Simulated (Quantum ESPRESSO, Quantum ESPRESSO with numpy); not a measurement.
# CdSe: Seebeck coefficient, 300 K against p-type doping, fitted and tested on a withheld row

System: CdSe, 1 Cd and 1 Se in the cell, space group F-43m. Cell as run: a = 4.253, b = 4.253, c = 4.253 Å, angles 60.0, 60.0, 60.0°, 2 atoms. From the study “CdSe: band edges, effective masses and transport”.

Method: DFT LDA, scalar-relativistic, plane waves, GBRV ultrasoft pseudopotentials (Quantum ESPRESSO 7.5). Settings shared by all rows: cutoff 40 Ry, Gaussian occupations. The valence top is 3-fold degenerate, so holes have several branches whose masses depend on direction. Spin–orbit coupling, left out here, would split a branch off, which lowers the hole density of states and the p-type Seebeck coefficient. Semilocal functionals usually give gaps that are too small, and light masses that are too light along with them. Spin–orbit coupling is left out, which can shift and split bands of the heavier elements.

Mean of the diagonal.

Computed values, one withheld:

```csv
p-type doping (cm⁻³),"Seebeck coefficient, 300 K (μV/K)"
1.000e17,752.2
1.000e18,?
3.000e18,486.4
1.000e19,383.3
3.000e19,290.3
1.000e20,191.7
3.000e20,111.8
1.000e21,54.7
```

Q: Fit the rows given and predict the Seebeck coefficient, 300 K at p-type doping = 1.000e18 cm⁻³.

**Law.** For a non-degenerate semiconductor the Seebeck coefficient moves by (k/e) ln 10 = 198 μV/K for each decade of carriers, a straight line in log10 n. Only rows with |S| over 200 μV/K (a picked bound, near the onset of degeneracy) and past any maximum of |S| are used. In symbols, S = c0 + c1 log10 n, with Seebeck coefficient, 300 K in μV/K.

**Fit.** Least squares on 4 rows: the means are 18.4885 for log10 n and 478.05 for the value; the sums about the means are Sxx = 3.45453 and Sxy = -642.224. So c1 = Sxy/Sxx = -185.908 and c0 = 478.05 − c1 × 18.4885 = 3915.21.

```csv
p-type doping (cm⁻³),log10 n,computed,fit,computed − fit
1.000e17,17,752.2,754.77,-2.57
3.000e18,18.477,486.4,480.19,6.21
1.000e19,19,383.3,382.96,0.34
3.000e19,19.477,290.3,294.28,-3.98
```

The slope is -186 μV/K a decade, 94 % of the non-degenerate 198.

**Prediction.** At p-type doping = 1.000e18 cm⁻³, log10 n = 18, so the law predicts 568.87 μV/K. The computed value is 580.7 μV/K, 11.83 above the prediction (2.1 % of it). The row lies between fitted rows, so this is an interpolation. The miss is 3 times the rms residual of the fit, 3.91.

Wall times in the study that this comes from, which may hold more runs than are used here (Quantum ESPRESSO's pw.x, LDA, CdSe, 2 atoms, cutoff 40 Ry), all on 4 MPI ranks of Arm Neoverse V1, shared host:

| run | k-mesh | dense mesh | runs | wall time |
| --- | --- | --- | --- | --- |
| SCF | 6×6×6 | – | 1 | 3.5 s |
| cell relaxation | 10×10×10 | – | 1 | 46 s |
| SCF | 10×10×10 | – | 1 | 11 s |
| states at fixed density | 20×20×20 | 20×20×20 | 1 | 46 s |
| bands at fixed density | – | – | 2 | 9.6 to 18 s each |

Each time is that of one step. Some steps read the files of earlier runs, which need not all be listed here.

[Launcher and loader lines and one remark on files are left out of these logs.]

[Logs are printed without paths, hosts, clocks, repeated set-up lines and the standing remarks that a program may print on its own settings, such as how far it seeks lower states.]

[Hosts, paths, dates, database ids (printed as entryN), source tags and the programs' standing remarks are cut or masked in the printed files.]
